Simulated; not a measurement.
# Charge state +1 of Zn_i (6-fold void) in ZnO (P6_3mc), part 2 of 2

How does the lattice of ZnO (P6_3mc) respond to Zn_i (6-fold void) at charge +1, and which states lie at the filling edge? The model is a cell of 72 host atoms with 1 Zn put in.

Plane-wave PAW DFT, r2SCAN; relaxation and single points of a defect supercell at fixed charge in a uniform background.

So far: Set-up; Geometry, r2SCAN.

### Step 3. Levels and charges at this geometry

Level of this step: plane-wave PAW DFT, r2SCAN; single point of a charged defect supercell on the structure relaxed with r2SCAN; PAW set soft_1.

Defect states can disperse in a cell of this size, so the energy is taken again at a 2×2×2 shifted mesh, on the relaxed structure. This run also reports how far each state near the gap is spread, and the spin density at the nuclei.

The sampling is now a 2×2×2 shifted mesh.

qp1_M1.point/input.yaml reads:

```yaml
crystal:
  checkpoint: "../qp1_M1.relax.run"
  host: checkpoint
total_charge: 1
basis:
  ecutwfc: 500
  xc_grid: 2
hamiltonian:
  xc: r2scan
  pseudopotentials: { kind: paw, paw: { folder: soft_1 } }
kpoints:
  mp_grid: { grid: [2, 2, 2], shift: [0.5, 0.5, 0.5] }
magnetization:
  spin_polarized: true
  initial_magnetization: 1
  spin_locking: { lock_magnetization: hard }
scf:
  occupations: { method: fermi_dirac, width: 0.01 }
  max_iter: 80
output:
  forces: true
  eigenvalues: true
  charged_corrections:
    epsilon: [5.3, 5.3, 5.34]
    static_epsilon: [10.07, 10.07, 10.93]
    defect_position: [0.719085, 0.771503, 0.345078]
  eigenstates: { localisation: true }
  populations: true
  efg: {}
checkpoint:
  read: "../qp1_M1.relax.run"
  write: "../qp1_M1.point.run"
  compress: false
  write_wavefunctions: false
  write_every: 100000
```

On the command line:

```console
> dft run input.yaml --threads 4 --pin off --max-ram 15073MiB --backend cpu --events-out ev --progress --plain --runs-dir out
```

Numbers of over 12 decimals in the logs are rounded to 6 here.

Log:

```text
[...]
crystal.checkpoint: the structure is that of <dir>, a `relax` run, at its step 8: its result, under r2scan at a charge of 1 e; 73 atoms read, 0 with a starting moment; crystal.structure_sha256 for this input is
[...]
Crystal: 73 atoms, lattice volume = 850.248 Å³
Basis set: ecut = 500 eV, 21561 PW (Γ), exchange–correlation on 144×144×160 points (8 copies of the dense FFT grid, shifted against one another)
Bands: 403, of which v1, the nominal top of the filled ones, is band 330 counted from 1 (329 counted from 0)
Symmetry: 1 space group operations
[...]
k-points: 4 of 8 (time reversal used)
[...]
Stability of the state it starts from, as read at its close in the collinear treatment: not read, because the mixer in use, unlike msr1, does not test its closes by its own steps (another_mixer); its run was given moments
Starting moments: Σ|m| = 1 μB on 73 of 73 sites; this step starts from the density that it was given
[...]
SCF iter  10: F=-143549.063188 eV  HF=-143549.063188 eV  |F-HF|=3.29e-9  |Δ(HF+E_count)|=   5.50e-8  Δρ=1.35e-6 (↑1.35e-6 ↓1.35e-6)  dr2=3.78e-8  dr2_τ=3.13e-10  dr2_m=4.80e-10  M=1.000 μB ∫|m|=1.027 μB  ethr=1.52e-11  ⟨swp⟩=4.0  Hψ=9708  notcnv=0
SCF 1 converged in 10 iterations: F = -143549.063188 eV  dr2 = 3.78e-8
[...]
this state was not tested for a lower state beside it, because the mixer in use, unlike msr1, does not test its closes by its own steps (another_mixer; see scf.mixing.algorithm and scf.lower_state_search)
SCF converged after 10 iterations
Magnetization: 1.0000 μB (330.0000 up, 329.0000 down)
Absolute magnetization: 1.0457 μB (∫|ρ↑−ρ↓|, with the PAW one-centre terms)
[...]
Per-site moments (μB) at R_I (Å): [(0.00132019, 0.805577), (0.00126915, 0.809860), (0.011587, 0.811253), [... 70 left out ...]
Free energy (F): -143549.063188 eV
[...]
Internal energy: -143549.063188 eV  (E = F + TS)
E sigma→0 (E₀):  -143549.063188 eV
Fermi energy:    9.291572 (↑ 9.929402, ↓ 8.083653) eV
[...]
--- Forces (eV/Å), atoms counted from 1 ---
  atom   1  Zn    -0.02144654     0.00835746     0.01061717
  atom   2  Zn     0.00976457    -0.00495078     0.00980128
  [... 32 atoms left out ...]
  atom  35  O     -0.00821389     0.05349066    -0.03312476
  atom  36  O      0.05799503     0.03839189     0.03808197
  [... 4 atoms left out ...]
  atom  41  Zn    -0.02304613     0.01082786    -0.01896918
  [... 1 atom left out ...]
  atom  43  O      0.03669571    -0.02413102    -0.04482786
  [... 16 atoms left out ...]
  atom  60  O     -0.04395671     0.02798933     0.04197889
  [... 4 atoms left out ...]
  atom  65  Zn     0.00976845     0.01554526    -0.00669669
  [... 1 atom left out ...]
  atom  67  O     -0.05585413    -0.02837738    -0.04301048
  atom  68  O     -0.00066106    -0.05429744     0.02901412
  [... 1 atom left out ...]
  atom  70  Zn     0.01655387     0.01922636     0.01874206
  [... 2 atoms left out ...]
  atom  73  Zn     0.00430403    -0.00556941     0.00701198
  max |Σ_I F_I| component: 7.05e-3 eV/Å
--- PAW observables at the nuclei: V_zz in 10²¹ V/m², potentials from the cell's mean, atoms counted from 1 ---
  [... 68 lines on atoms farther from the defect left out ...]
  atom  35  O  V_zz =    +3.175711   η = 0.1255   by run symmetry: allowed
            electrostatic potential = -623.790130 V   contact ρ = 2157.038035 e/Å³   contact ρ_s (e/Å³): all electrons +0.786779, valence +0.774328
  atom  36  O  V_zz =    -2.079265   η = 0.2955   by run symmetry: allowed
[...]
atom  41  Zn V_zz =    -8.023494   η = 0.8733   by run symmetry: allowed
[...]
atom  43  O  V_zz =    +3.247437   η = 0.1273   by run symmetry: allowed
[...]
atom  60  O  V_zz =    -2.128645   η = 0.1937   by run symmetry: allowed
[...]
atom  65  Zn V_zz =    -8.195122   η = 0.8679   by run symmetry: allowed
[...]
atom  67  O  V_zz =    +3.183654   η = 0.1066   by run symmetry: allowed
[...]
atom  68  O  V_zz =    -2.160929   η = 0.2183   by run symmetry: allowed
[...]
atom  70  Zn V_zz =    -6.498267   η = 0.8357   by run symmetry: allowed
[...]
atom  73  Zn V_zz =    +4.567307   η = 0.0339   by run symmetry: allowed
[...]
F Makov-Payne    = n/a  (the rows are of the electrons' constant alone; dft place-levels tells what screens the charge)
[...]
--- Band table (eV; the first three rows and the last of 8) ---
[...]
[... further k-points left out ...]
--- Löwdin populations: 73 sites ---
  site symbol       q [e]    m [muB]
     0     Zn     10.5196     0.0112
     1     Zn     10.5198     0.0092
  [... 32 atoms left out ...]
    34      O      7.3039     0.0170
    35      O      7.3003     0.0179
  [... 4 atoms left out ...]
    40     Zn     10.5681     0.0251
  [... 1 atom left out ...]
    42      O      7.3037     0.0161
  [... 16 atoms left out ...]
    59      O      7.2997     0.0170
  [... 4 atoms left out ...]
    64     Zn     10.5670     0.0238
  [... 1 atom left out ...]
    66      O      7.3044     0.0169
    67      O      7.2998     0.0179
  [... 1 atom left out ...]
    69     Zn     10.5564     0.0191
  [... 2 atoms left out ...]
    72     Zn     10.6366     0.0529
  spilling = 0.009159 (of n_electrons = 659.000000)
```

Elapsed: 7.4 min, on 4 threads of Arm Neoverse V2, shared host; peak memory 8.3 GiB; 27 min of CPU time.

The column dr2 measures how far the density is from self-consistency, as an energy; F and HF (Harris–Foulkes) agree once it is small.

Under r2SCAN at a 2×2×2 shifted mesh the largest force component on this structure is 0.06 eV/Å.

From eigenstates.tsv, first k-point; energies on the run's zero. The participation number counts the atoms that a state is spread over, of 73; bands count from 0.

```
spin  band  energy (eV)  occupation  participation  largest share on  share
down   323        6.696        1.00           52.1               O56   0.04
down   324        6.764        1.00           51.3               O31   0.04
down   325        6.777        1.00           53.1               O16   0.04
down   326        6.788        1.00           48.9               O63   0.05
down   327        6.915        1.00           51.6                O4   0.04
down   328        7.006        1.00           47.0                O7   0.05
down   329        9.606        0.00           62.8              Zn73   0.04
down   330       10.391        0.00           51.6              Zn73   0.06
down   331       10.619        0.00           60.2              Zn46   0.03
down   332       10.826        0.00           65.1              Zn38   0.02
down   333       11.402        0.00           56.9                O7   0.03
  up   324        6.747        1.00           51.4               O31   0.04
  up   325        6.760        1.00           53.0               O16   0.04
  up   326        6.771        1.00           48.6               O63   0.05
  up   327        6.898        1.00           51.4                O4   0.04
  up   328        6.990        1.00           46.8                O7   0.05
  up   329        9.546        1.00           60.1              Zn73   0.05
  up   330       10.330        0.00           51.1              Zn73   0.06
  up   331       10.581        0.00           60.1              Zn46   0.03
  up   332       10.784        0.00           64.4              Zn38   0.02
  up   333       11.358        0.00           56.9                O7   0.03
  up   334       11.515        0.00           59.4               O63   0.03
```

Löwdin populations of the atoms near the centre, and their excess over far atoms of the same element, which can also hold differences between inequivalent host sites (the log counts sites from 0):

```
atom  distance from the centre (Å)  electrons  excess
Zn73                          0.86     10.637   0.113
 O68                          1.83      7.300  -0.013
 O43                          1.83      7.304  -0.010
 O67                          1.84      7.304  -0.009
Zn70                          2.11     10.556   0.033
Zn41                          2.15     10.568   0.044
Zn65                          2.16     10.567   0.043
 O35                          2.83      7.304  -0.009
```

The atoms' spheres hold 0.47 of the 1 μB, none over 0.02 μB.

Isotropic hyperfine couplings from the contact spin densities (Fermi contact term with core polarisation, no dipolar part), the largest:

```
atom  isotope  distance from the centre (Å)  contact spin density (e/Å³)  A (MHz)
Zn73     67Zn                          0.86                         3.95    164.0
 O43      17O                          1.83                        0.820    -73.7
 O35      17O                          2.83                        0.787    -70.7
 O67      17O                          1.84                        0.775    -69.6
 O60      17O                          2.86                        0.769    -69.1
 O68      17O                          1.83                        0.757    -68.0
 O36      17O                          2.86                        0.748    -67.2
Zn41     67Zn                          2.15                         1.11     46.2
Zn65     67Zn                          2.16                         1.05     43.7
Zn33     67Zn                          3.15                         1.05     43.7
```

From the caveats of place-levels on the r2SCAN run of this state at a 2×2×2 shifted mesh, each cut to its opening words:

- charge +1 (1 μB): how wide its charge is, is not read beside other atoms or cores, and a band state would take no correction
- charge +1 (1 μB): a band-filling correction moves a carrier to the host's band edge, which changes its energy by -0.369 eV
- charge +1 (1 μB): its alignment with the host at atomic sites is doubtful: the mean over the far sites moves by -0.0673 eV from their farther parts to their nearer, more than [...]
- charge +1 (1 μB): its displacements don't fall off away from the defect: farther atoms stand 0.046 Å off the host's places
- charge +1 (1 μB): its moments are held at its close (magnetization.spin_locking), by a field of 0.255 eV a Bohr magneton, and its energy and levels are of the state that this [...]
- charge +1 (1 μB): flagged: stability check not made

### Step 4. Results

- charge: +1
- total moment: 1.00 μB, locked in the input
- energy gained in the first finished relaxation of this state as set up: 7.54 eV, from the start as set up
- largest displacement from the places given at the start: 0.86 Å
- neighbours of Zn73: O 2.00, O 2.00, O 2.01, Zn 2.42, Zn 2.42, Zn 2.42, O 2.45, O 2.47, O 2.48 Å
- states at the filling edge: highest filled above lowest empty

What this shows: At charge +1 the cell relaxes by 7.54 eV from its start (a figure that depends in part on that start) in its first finished relaxation; after the last one (r2SCAN) atoms stand up to 0.86 Å from the places given at the start. place-levels (r2SCAN) holds charge +1 at 1 μB, and puts (+2/+1) at 1.28 eV (with band filling) and (+1/0) at 1.46 eV (with band filling) above the valence top, with a gap of 1.23 eV. The energy fell by 7.539 eV from the randomly displaced start; against the sites as typed, Zn73 ends farthest off, by 0.86 Å, once the mean shift is taken out. Zn73 ends 0.86 Å from where it was put, so the defect's name tells the start alone. Against a neutral run at the same places, place-levels reads the difference in charge as wide (2.86 Å where it is widest against the cell, wide from 1.46 Å); the carrier so read can be that of either run. Under r2SCAN at a 2×2×2 shifted mesh, the highest filled level lies above the lowest empty one, over k-points or spin channels, under a smearing of 0.01 eV. Under r2SCAN at a 2×2×2 shifted mesh, the place-levels run that reads this state adds a band-filling term of -0.37 eV, which it does where it finds carriers beyond a band edge of the host. Under r2SCAN the spin or a carrier reads as spread out; as far as it is, those hyperfine couplings shrink as the cell grows and aren't those of a centre alone. Limits: r2SCAN makes the gap too small and tends to spread out bound carriers.

[Logs are printed without paths, hosts, clocks, repeated set-up lines and the standing remarks that a program may print on its own settings, such as how far it seeks lower states.]

[Hosts, paths, dates, database ids (printed as entryN), source tags and the programs' standing remarks are cut or masked in the printed files.]

[A defect's name tells the site on which it was built; relaxed atoms can leave that site.]

[For some hosts the program warned that the k-mesh of the response run may be too coarse for force constants and the static dielectric constant; such warnings are not shown here.]
